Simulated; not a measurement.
**In: convergence and level of theory in optics**

How far do the settings move the optical read-outs of In?

Program: an electronic-structure code. Level of theory: DFT, PBE, plane-wave PAW, default files, scalar-relativistic, independent-particle optical response without local fields. Results are calculated unless marked as measured.

## (1) The starting structure

It takes space group I4/mmm (No. 139, tetragonal). Conventional cell: a = 3.251 Å, b = 3.251 Å, c = 4.947 Å, α = 90.00°, β = 90.00°, γ = 90.00°. Nearest to In lie 12 In at 3.25 to 3.38 Å.

## (2) Spectrum

The spectrum is a sum over vertical transitions between filled and empty bands at the fixed density, so many empty bands are needed.

File input.yaml:

```yaml
crystal:
  lattice:
    - [-1.62547, 1.62547, 2.4737]
    - [1.62547, -1.62547, 2.4737]
    - [1.62547, 1.62547, -2.4737]
  atoms:
    - { symbol: In, position: [0.0, 0.0, 0.0] }
kpoints:
  mp_grid: { grid: [13, 13, 13] }
scf:
  occupations: { method: fermi_dirac, width: 0.05 }
hamiltonian:
  xc: pbe
  pseudopotentials: { kind: paw }
output:
  optics:
    e_range: [0, 20]
    de: 0.05
    sigma: 0.1
    drude_damping: 0.1
    nscf_kmesh: { grid: [16, 16, 16] }
    bands: { spectra_wanted_up_to: 20 }
```

Launch:

```bash
dft run input.yaml --threads 4 --pin off --max-ram 8192MiB --backend cpu --events-out ev --progress --plain --runs-dir out
```

Numbers of over 12 decimals in the logs are rounded to 6 here.

The log of the run:

```text
[...]
Crystal: 1 atoms, lattice volume = 26.144 Å³
Basis set: ecut = 420 eV, 533 PW (Γ)
Bands: 11, of which v1, the nominal top of the filled ones, is band 7 counted from 1 (6 counted from 0)
[...]
Space group: I4/mmm (ITA 139), of the structure as read, at distance tolerance 3.0e-5 Å
k-points: 196 of 2197
[...]
SCF 1 converged in 9 iterations: F = -5597.840896 eV  dr2 = 3.94e-13
[...]
SCF converged after 9 iterations
Free energy (F): -5597.840896 eV
[...]
Fermi energy:    10.230832 eV
[...]
(head of the table of spectra)
# intraband_term = drude
# n_periodic_directions = 3
# eps1_interband_at_0(xx yy zz xy xz yz) = 102.992511 102.992511 74.141414 -0.000000 -0.000000 0.000000
# eps1_interband_at_0_completed(xx yy zz) = 103.077941 103.077941 74.228340
# k_sum = mesh_cells
# eps2_relative_error = 0.0059
# drude_weight_relative_error = 0.0131
# eps1_interband_at_0_relative_error = 0.0069
# f_sum_interband_n_eff(xx yy zz) = 8.275951 8.275951 8.151872
# f_sum_interband_n_eff_momentum_only(xx yy zz) = 3.409255 3.409255 3.360864
# fermi_ev = 10.279328
# fermi_mp_grid = 16 16 16
# fermi_mp_shift = 0 0 0
# occupation_method = fermi_dirac
# smearing_width_ev = 5e-2
# drude_damping_ev = 1e-1
# drude_plasma_energy_squared_ev2(xx yy zz xy xz yz) = 106.232153 106.232153 109.700187 -0.000000 -0.000000 0.000000
# drude_plasma_energy_ev(xx yy zz) = 10.306898 10.306898 10.473786
# f_sum_intraband_n_eff(xx yy zz) = 2.014217 2.014217 2.079973
# f_sum_n_eff(xx yy zz) = 10.290168 10.290168 10.231845 of n_electrons = 13.000000
```

Run time: 27 s. Hardware: 4 threads of Arm Neoverse V1, shared host; peak memory 1.1 GiB; 1.7 min of CPU time.

This step gave:

| Quantity | Value |
| --- | --- |
| main peak of the optical conductivity above 1 eV, first axis | 1.489 eV |
| centre of weight of the strongest loss peak in the window | 10.72 eV |
| Drude plasma energy, first axis | 10.31 eV |
| bands summed | 23 |
| spectra valid up to | 31.45 eV |
| program's estimate of the k-sum error in Im epsilon | 0.59 % |
| electrons in the f-sum | 10.29 |

The Im ε has structure finer than the step of the table below, so its rows give means over 0.5 eV, whole bins alone (the curve runs from 0.3 to 20 eV). Peaks (eV: height): E ∥ x or y 1.45: 44.9; E ∥ z 1.45: 38.3.

Im ε against photon energy; means over each step:

| photon energy (eV) | E ∥ x or y | E ∥ z |
| --- | --- | --- |
| 1.0 | 42.3 | 38.7 |
| 1.5 | 37.7 | 32.6 |
| 2.0 | 14.6 | 14.1 |
| 2.5 | 8.15 | 8.19 |
| 3.0 | 4.46 | 4.34 |
| 3.5 | 2.77 | 2.73 |
| 4.0 | 1.82 | 1.87 |
| 4.5 | 1.25 | 1.32 |
| 5.0 | 0.899 | 0.946 |
| 5.5 | 0.660 | 0.677 |
| 6.0 | 0.496 | 0.506 |
| 6.5 | 0.377 | 0.390 |
| 7.0 | 0.286 | 0.298 |
| 7.5 | 0.228 | 0.230 |
| 8.0 | 0.189 | 0.182 |
| 8.5 | 0.156 | 0.148 |
| 9.0 | 0.130 | 0.120 |
| 9.5 | 0.106 | 0.0989 |
| 10.0 | 0.0876 | 0.0837 |
| 10.5 | 0.0729 | 0.0729 |
| 11.0 | 0.0619 | 0.0610 |
| 11.5 | 0.0545 | 0.0548 |
| 12.0 | 0.0488 | 0.0511 |
| 12.5 | 0.0450 | 0.0503 |
| 13.0 | 0.0425 | 0.0519 |
| 13.5 | 0.0398 | 0.0510 |
| 14.0 | 0.0470 | 0.0531 |
| 14.5 | 0.302 | 0.281 |
| 15.0 | 0.456 | 0.445 |
| 15.5 | 0.447 | 0.436 |
| 16.0 | 0.447 | 0.424 |
| 16.5 | 0.456 | 0.437 |
| 17.0 | 0.469 | 0.449 |
| 17.5 | 0.495 | 0.468 |
| 18.0 | 0.531 | 0.518 |
| 18.5 | 0.545 | 0.554 |
| 19.0 | 0.522 | 0.546 |
| 19.5 | 0.487 | 0.509 |

## (3) Functional LDA

The cell stays as it is, so only the potential changes with the functional.

This step: DFT, LDA, plane-wave PAW, default files, scalar-relativistic, independent-particle optical response without local fields.

Edit input.yaml of step 2 so:

```diff
@@ -12,3 +12,3 @@
 hamiltonian:
-  xc: pbe
+  xc: lda
   pseudopotentials: { kind: paw }
```

The log of the run:

```text
[...]
Crystal: 1 atoms, lattice volume = 26.144 Å³
Basis set: ecut = 420 eV, 533 PW (Γ)
Bands: 11, of which v1, the nominal top of the filled ones, is band 7 counted from 1 (6 counted from 0)
[...]
k-points: 196 of 2197
[...]
SCF 1 converged in 7 iterations: F = -5457.153479 eV  dr2 = 1.16e-12
[...]
SCF converged after 7 iterations
Free energy (F): -5457.153479 eV
[...]
Fermi energy:    9.834869 eV
[...]
(head of the table of spectra)
# intraband_term = drude
# n_periodic_directions = 3
[...]
# eps1_interband_at_0_completed(xx yy zz) = 106.926657 106.926657 76.803692
# k_sum = mesh_cells
# eps2_relative_error = 0.0058
# drude_weight_relative_error = 0.0109
# eps1_interband_at_0_relative_error = 0.0067
# f_sum_interband_n_eff(xx yy zz) = 8.407264 8.407264 8.323313
# f_sum_interband_n_eff_momentum_only(xx yy zz) = 3.485222 3.485222 3.470767
# fermi_ev = 9.879679
# fermi_mp_grid = 16 16 16
# fermi_mp_shift = 0 0 0
# occupation_method = fermi_dirac
# smearing_width_ev = 5e-2
# drude_damping_ev = 1e-1
[...]
# drude_plasma_energy_ev(xx yy zz) = 10.206368 10.206368 10.289888
# f_sum_intraband_n_eff(xx yy zz) = 1.975117 1.975117 2.007574
# f_sum_n_eff(xx yy zz) = 10.382381 10.382381 10.330887 of n_electrons = 13.000000
```

Elapsed: 27 s, on 4 threads; peak memory 1.1 GiB; 1.7 min of CPU time.

Read-outs, printed or worked out from the files:

| Item | Value |
| --- | --- |
| main peak of the optical conductivity above 1 eV, first axis | 1.562 eV |
| centre of weight of the strongest loss peak in the window | 10.69 eV |
| Drude plasma energy, first axis | 10.21 eV |
| spectra valid up to | 31.50 eV |
| program's estimate of the k-sum error in Im epsilon | 0.58 % |
| electrons in the f-sum | 10.38 |

The Im ε, E ∥ x or y has structure finer than the step of the table below, so its rows give means over 0.5 eV, whole bins alone (the curve runs from 0.3 to 20 eV). Peaks (eV: height): base run 1.45: 44.9; functional LDA 1.50: 39.8.

The runs together, line E ∥ x or y. Im ε, E ∥ x or y against photon energy; means over each step:

| photon energy (eV) | base run | functional LDA |
| --- | --- | --- |
| 1.0 | 42.3 | 39.7 |
| 1.5 | 37.7 | 35.5 |
| 2.0 | 14.6 | 15.1 |
| 2.5 | 8.15 | 9.09 |
| 3.0 | 4.46 | 4.98 |
| 3.5 | 2.77 | 3.11 |
| 4.0 | 1.82 | 2.04 |
| 4.5 | 1.25 | 1.41 |
| 5.0 | 0.899 | 1.01 |
| 5.5 | 0.660 | 0.743 |
| 6.0 | 0.496 | 0.561 |
| 6.5 | 0.377 | 0.426 |
| 7.0 | 0.286 | 0.323 |
| 7.5 | 0.228 | 0.256 |
| 8.0 | 0.189 | 0.214 |
| 8.5 | 0.156 | 0.176 |
| 9.0 | 0.130 | 0.150 |
| 9.5 | 0.106 | 0.120 |
| 10.0 | 0.0876 | 0.0986 |
| 10.5 | 0.0729 | 0.0820 |
| 11.0 | 0.0619 | 0.0697 |
| 11.5 | 0.0545 | 0.0610 |
| 12.0 | 0.0488 | 0.0541 |
| 12.5 | 0.0450 | 0.0494 |
| 13.0 | 0.0425 | 0.0466 |
| 13.5 | 0.0398 | 0.0436 |
| 14.0 | 0.0470 | 0.0831 |
| 14.5 | 0.302 | 0.394 |
| 15.0 | 0.456 | 0.473 |
| 15.5 | 0.447 | 0.461 |
| 16.0 | 0.447 | 0.463 |
| 16.5 | 0.456 | 0.474 |
| 17.0 | 0.469 | 0.491 |
| 17.5 | 0.495 | 0.522 |
| 18.0 | 0.531 | 0.563 |
| 18.5 | 0.545 | 0.555 |
| 19.0 | 0.522 | 0.535 |
| 19.5 | 0.487 | 0.491 |

The conductivity's main peak above 1 eV goes from 1.49 to 1.56 eV, the Drude plasma energy along the first axis goes from 10.3 to 10.2 eV and the centre of weight of the strongest loss peak stays at 10.7 eV, at about the same cost.

## (4) Functional r2SCAN

Against step 2, at the same geometry, the functional and the cutoff change.

One rung up from the GGA: a meta-GGA.

This step: DFT, r2SCAN, plane-wave PAW, default files, scalar-relativistic, independent-particle optical response without local fields.

Edit input.yaml of step 3 so:

```diff
@@ -12,3 +12,3 @@
 hamiltonian:
-  xc: lda
+  xc: r2scan
   pseudopotentials: { kind: paw }
```

Total energies of two functionals don't compare. The cutoff isn't typed and follows the default for these files.

The log of the run:

```text
[...]
Crystal: 1 atoms, lattice volume = 26.144 Å³
Basis set: ecut = 500 eV, 641 PW (Γ), exchange–correlation on 100×100×100 points (64 copies of the dense FFT grid, shifted against one another)
Bands: 11, of which v1, the nominal top of the filled ones, is band 7 counted from 1 (6 counted from 0)
[...]
k-points: 196 of 2197
[...]
SCF 1 converged in 8 iterations: F = -5611.822237 eV  dr2 = 1.45e-12
[...]
SCF converged after 8 iterations
Free energy (F): -5611.822237 eV
[...]
Fermi energy:    10.190727 eV
[...]
(head of the table of spectra)
# intraband_term = drude
# n_periodic_directions = 3
[...]
# eps1_interband_at_0_completed(xx yy zz) = 75.400385 75.400385 69.794682
# k_sum = mesh_cells
# eps2_relative_error = 0.0038
# drude_weight_relative_error = 0.0093
# eps1_interband_at_0_relative_error = 0.0037
# f_sum_interband_n_eff(xx yy zz) = 8.756942 8.756942 8.527372
# f_sum_interband_n_eff_momentum_only(xx yy zz) = 3.304846 3.304846 3.167541
# fermi_ev = 10.241686
# fermi_mp_grid = 16 16 16
# fermi_mp_shift = 0 0 0
# occupation_method = fermi_dirac
# smearing_width_ev = 5e-2
# drude_damping_ev = 1e-1
[...]
# drude_plasma_energy_ev(xx yy zz) = 10.538546 10.538546 10.972212
# f_sum_intraband_n_eff(xx yy zz) = 2.105774 2.105774 2.282647
# f_sum_n_eff(xx yy zz) = 10.862716 10.862716 10.810019 of n_electrons = 13.000000
```

Run time: 63 s. Hardware: 4 threads; peak memory 1.3 GiB; 4.1 min of CPU time.

Numbers from this step:

```
main peak of the optical conductivity above 1 eV, first axis : 1.584 eV
centre of weight of the strongest loss peak in the window    : 11.09 eV
Drude plasma energy, first axis                              : 10.54 eV
spectra valid up to                                          : 33.11 eV
program's estimate of the k-sum error in Im epsilon          : 0.38 %
electrons in the f-sum                                       : 10.86
```

The Im ε, E ∥ x or y has structure finer than the step of the table below, so its rows give means over 0.5 eV, whole bins alone (the curve runs from 0.3 to 20 eV). Peaks (eV: height): base run 1.45: 44.9; functional r2SCAN 1.50: 44.0.

The runs together, line E ∥ x or y. Im ε, E ∥ x or y against photon energy; means over each step:

| photon energy (eV) | base run | functional r2SCAN |
| --- | --- | --- |
| 1.0 | 42.3 | 47.7 |
| 1.5 | 37.7 | 40.4 |
| 2.0 | 14.6 | 16.5 |
| 2.5 | 8.15 | 8.97 |
| 3.0 | 4.46 | 4.86 |
| 3.5 | 2.77 | 2.99 |
| 4.0 | 1.82 | 1.96 |
| 4.5 | 1.25 | 1.34 |
| 5.0 | 0.899 | 0.959 |
| 5.5 | 0.660 | 0.704 |
| 6.0 | 0.496 | 0.526 |
| 6.5 | 0.377 | 0.402 |
| 7.0 | 0.286 | 0.308 |
| 7.5 | 0.228 | 0.235 |
| 8.0 | 0.189 | 0.190 |
| 8.5 | 0.156 | 0.156 |
| 9.0 | 0.130 | 0.129 |
| 9.5 | 0.106 | 0.110 |
| 10.0 | 0.0876 | 0.0948 |
| 10.5 | 0.0729 | 0.0795 |
| 11.0 | 0.0619 | 0.0670 |
| 11.5 | 0.0545 | 0.0572 |
| 12.0 | 0.0488 | 0.0505 |
| 12.5 | 0.0450 | 0.0457 |
| 13.0 | 0.0425 | 0.0423 |
| 13.5 | 0.0398 | 0.0400 |
| 14.0 | 0.0470 | 0.0382 |
| 14.5 | 0.302 | 0.0369 |
| 15.0 | 0.456 | 0.192 |
| 15.5 | 0.447 | 0.416 |
| 16.0 | 0.447 | 0.424 |
| 16.5 | 0.456 | 0.416 |
| 17.0 | 0.469 | 0.423 |
| 17.5 | 0.495 | 0.433 |
| 18.0 | 0.531 | 0.451 |
| 18.5 | 0.545 | 0.476 |
| 19.0 | 0.522 | 0.512 |
| 19.5 | 0.487 | 0.503 |

The conductivity's main peak above 1 eV goes from 1.49 to 1.58 eV, the Drude plasma energy along the first axis goes from 10.3 to 10.5 eV and the centre of weight of the strongest loss peak goes from 10.7 to 11.1 eV, at 2.3 times the base run's time.

## (5) Spin-orbit coupling

Spin-orbit coupling splits p, d and f bands, most on heavy atoms, and doubles the states to solve for.

This step: DFT, PBE, plane-wave PAW, default files, with spin-orbit coupling, independent-particle optical response without local fields.

Edit input.yaml of step 4 so:

```diff
@@ -12,4 +12,7 @@
 hamiltonian:
-  xc: r2scan
-  pseudopotentials: { kind: paw }
+  xc: pbe
+  pseudopotentials: { kind: paw_fr }
+magnetization:
+  noncollinear: true
+  spin_orbit: true
 output:
```

The log of the run:

```text
[...]
Crystal: 1 atoms, lattice volume = 26.144 Å³
Basis set: ecut = 420 eV, 533 PW (Γ)
Bands: 22, of which v1, the nominal top of the filled ones, is band 13 counted from 1 (12 counted from 0)
[...]
k-points: 196 of 2197
[...]
SCF 1 converged in 9 iterations: F = -5599.760853 eV  dr2 = 2.71e-12
[...]
SCF converged after 9 iterations
Magnetization: |M| = 0.0000 μB,  M = (+0.0000, +0.0000, +0.0000) μB
[...]
Free energy (F): -5599.760853 eV
[...]
Fermi energy:    10.220858 eV
[...]
(head of the table of spectra)
# intraband_term = drude
# n_periodic_directions = 3
[...]
# eps1_interband_at_0_completed(xx yy zz) = 69.887261 69.887261 57.356348
# k_sum = mesh_cells
# eps2_relative_error = 0.0059
# drude_weight_relative_error = 0.0138
# eps1_interband_at_0_relative_error = 0.0037
# f_sum_interband_n_eff(xx yy zz) = 8.329398 8.329398 8.201780
# f_sum_interband_n_eff_momentum_only(xx yy zz) = 3.454198 3.454198 3.400890
# fermi_ev = 10.267381
# fermi_mp_grid = 16 16 16
# fermi_mp_shift = 0 0 0
# occupation_method = fermi_dirac
# smearing_width_ev = 5e-2
# drude_damping_ev = 1e-1
[...]
# drude_plasma_energy_ev(xx yy zz) = 10.179505 10.179505 10.357408
# f_sum_intraband_n_eff(xx yy zz) = 1.964733 1.964733 2.034007
# f_sum_n_eff(xx yy zz) = 10.294132 10.294132 10.235787 of n_electrons = 13.000000
```

Run time: 3.8 min. Hardware: 4 threads; peak memory 2.4 GiB.

Numbers from this step:

* main peak of the optical conductivity above 1 eV, first axis: 1.499 eV
* centre of weight of the strongest loss peak in the window: 10.71 eV
* Drude plasma energy, first axis: 10.18 eV
* bands summed: 46
* spectra valid up to: 31.47 eV
* program's estimate of the k-sum error in Im epsilon: 0.59 %
* electrons in the f-sum: 10.29

The Im ε, E ∥ x or y has structure finer than the step of the table below, so its rows give means over 0.5 eV, whole bins alone (the curve runs from 0.3 to 20 eV). Peaks (eV: height): base run 1.45: 44.9; spin-orbit coupling 1.45: 45.0.

The runs together, line E ∥ x or y. The Im ε, E ∥ x or y by photon energy; means over each step:

| photon energy (eV) | base run | spin-orbit coupling |
| --- | --- | --- |
| 1.0 | 42.3 | 44.1 |
| 1.5 | 37.7 | 38.2 |
| 2.0 | 14.6 | 15.0 |
| 2.5 | 8.15 | 8.46 |
| 3.0 | 4.46 | 4.59 |
| 3.5 | 2.77 | 2.84 |
| 4.0 | 1.82 | 1.86 |
| 4.5 | 1.25 | 1.29 |
| 5.0 | 0.899 | 0.920 |
| 5.5 | 0.660 | 0.677 |
| 6.0 | 0.496 | 0.508 |
| 6.5 | 0.377 | 0.385 |
| 7.0 | 0.286 | 0.292 |
| 7.5 | 0.228 | 0.232 |
| 8.0 | 0.189 | 0.193 |
| 8.5 | 0.156 | 0.159 |
| 9.0 | 0.130 | 0.133 |
| 9.5 | 0.106 | 0.110 |
| 10.0 | 0.0876 | 0.0907 |
| 10.5 | 0.0729 | 0.0758 |
| 11.0 | 0.0619 | 0.0646 |
| 11.5 | 0.0545 | 0.0569 |
| 12.0 | 0.0488 | 0.0508 |
| 12.5 | 0.0450 | 0.0468 |
| 13.0 | 0.0425 | 0.0441 |
| 13.5 | 0.0398 | 0.0414 |
| 14.0 | 0.0470 | 0.123 |
| 14.5 | 0.302 | 0.323 |
| 15.0 | 0.456 | 0.383 |
| 15.5 | 0.447 | 0.450 |
| 16.0 | 0.447 | 0.455 |
| 16.5 | 0.456 | 0.462 |
| 17.0 | 0.469 | 0.477 |
| 17.5 | 0.495 | 0.503 |
| 18.0 | 0.531 | 0.538 |
| 18.5 | 0.545 | 0.530 |
| 19.0 | 0.522 | 0.517 |
| 19.5 | 0.487 | 0.482 |

The conductivity's main peak above 1 eV goes from 1.49 to 1.50 eV, the Drude plasma energy along the first axis goes from 10.3 to 10.2 eV and the centre of weight of the strongest loss peak stays at 10.7 eV, at 8.5 times the base run's time.

## (6) The ladder

Times are for 4 threads of Arm Neoverse V1, shared host. The series side by side:

| no. | run | Drude plasma energy, first axis (eV) | main peak of the optical conductivity above 1 eV, first axis (eV) | centre of weight of the strongest loss peak in the window (eV) | time | memory (GiB) |
| --- | --- | --- | --- | --- | --- | --- |
| 1 | spectrum | 10.31 | 1.489 | 10.72 | 27 s | 1.1 |
| 2 | functional LDA | 10.21 | 1.562 | 10.69 | 27 s | 1.1 |
| 3 | functional r2SCAN | 10.54 | 1.584 | 11.09 | 63 s | 1.3 |
| 4 | spin-orbit coupling | 10.18 | 1.499 | 10.71 | 3.8 min | 2.4 |

## (7) Results

| Quantity | Value |
| --- | --- |
| main peak of the optical conductivity above 1 eV, first axis | 1.49 eV |
| Drude plasma energy, first axis | 10.3 eV |
| centre of weight of the strongest loss peak in the window, first axis | 10.7 eV |

**Reading.** The Drude plasma energy along the first axis moves most in “functional r2SCAN” (+2 %) and “spin-orbit coupling” (-1 %). It changes by under 1 % in “functional LDA”. Along x the bare Drude plasma energy is 10.3 eV; Re ε first rises through zero at 10.71 eV. Across the runs of step 6 the Drude plasma energy, first axis runs from 10.2 eV (spin-orbit coupling) to 10.5 eV (functional r2SCAN), while the wall time spans a factor of 8.6. In the base run ε includes the program's bounded estimate of what the bands above those summed add. The carriers' damping of 0.1 eV is typed, not computed; at 0.8 eV the carriers give 37 % of Im ε along the first axis; the rest comes from the sum over bands, which at low energy also holds close bands and the noise of the mesh. Spin-orbit coupling is left out of the base run although heavy atoms are present. The Fermi-Dirac width of 0.05 eV acts as an electron temperature of 580 K in the carriers' term.

[Logs are printed without paths, hosts, clocks, repeated set-up lines and the standing remarks that a program may print on its own settings, such as how far it seeks lower states.]

[Hosts, paths, dates, database ids (printed as entryN), source tags and the programs' standing remarks are cut or masked in the printed files.]
